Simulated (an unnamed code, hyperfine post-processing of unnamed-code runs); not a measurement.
# Na3FePCO7 (Bonshtedtite): working out a paramagnetic 23Na shift

A spin-polarised calculation (DFT, PBEsol+U, plane-wave PAW, default files (PAW set soft_2), collinear spin, scalar-relativistic; the unnamed code) with all Fe moments parallel (S = 2 each) puts a spin density ρ↑ − ρ↓ of 0.02429 e/Å³, counted along the moments, at one Na nucleus (4 Fe through links of 129° (2), 164° (1) and 180° (1)). Take g = 2, spin-only moments and Θ = 0 K (a pure Curie law); γ/2π of 23Na is 11.2688 MHz/T.

**Task.** Find the contact field, the hyperfine constant and the contact shift at 320 K and 380 K, supposing that the crystal is a paramagnet with these local moments at both.

1. A spin density ρ_s carries a moment density μB ρ_s, and the contact field is B_c = (2μ₀/3) μB ρ_s. For 1 e/Å³ that is 7.769 T, so B_c = 0.1887 T.

2. With H = A S·I summed over the ions, A = γB_c/(2πS) = 11.2688 × 0.1887 / 2 = 1.06 MHz.

3. In a field B0 the paramagnet reaches only a fraction of saturation, M/M_sat = g μB (S + 1) B0 / [3 k_B (T − Θ)]. At 320 K this is 4.1982e-03 per tesla, or 2.96 % at 7.05 T.

4. The shift is that fraction of B_c over B0, so B0 drops out: δ = 0.1887 × 4.1982e-03 × 10⁶ = 792 ppm at 320 K.

5. At 380 K it scales by (320 − Θ)/(380 − Θ) = 0.842, to 667 ppm.

6. The sign says that the spin at the nucleus is parallel to the Fe moments, as where half-filled orbitals delocalise onto the site. Over this level and the 2 others of the session's ladder with the same moment and an open gap (any hybrids aside), the field runs from 0.174 to 0.190 T. Orbital and pseudocontact parts are not included.

The run (unnamed code, SCF and fields at the nuclei, PBEsol+U, spin-polarised, Na3FePCO7, 26 atoms, k-mesh 5×4×3, cutoff 420 eV) took 45 s on 8 threads of Arm Neoverse V1, shared host.

[Hosts, paths, dates, database ids (printed as entryN), source tags and the programs' standing remarks are cut or masked in the printed files.]
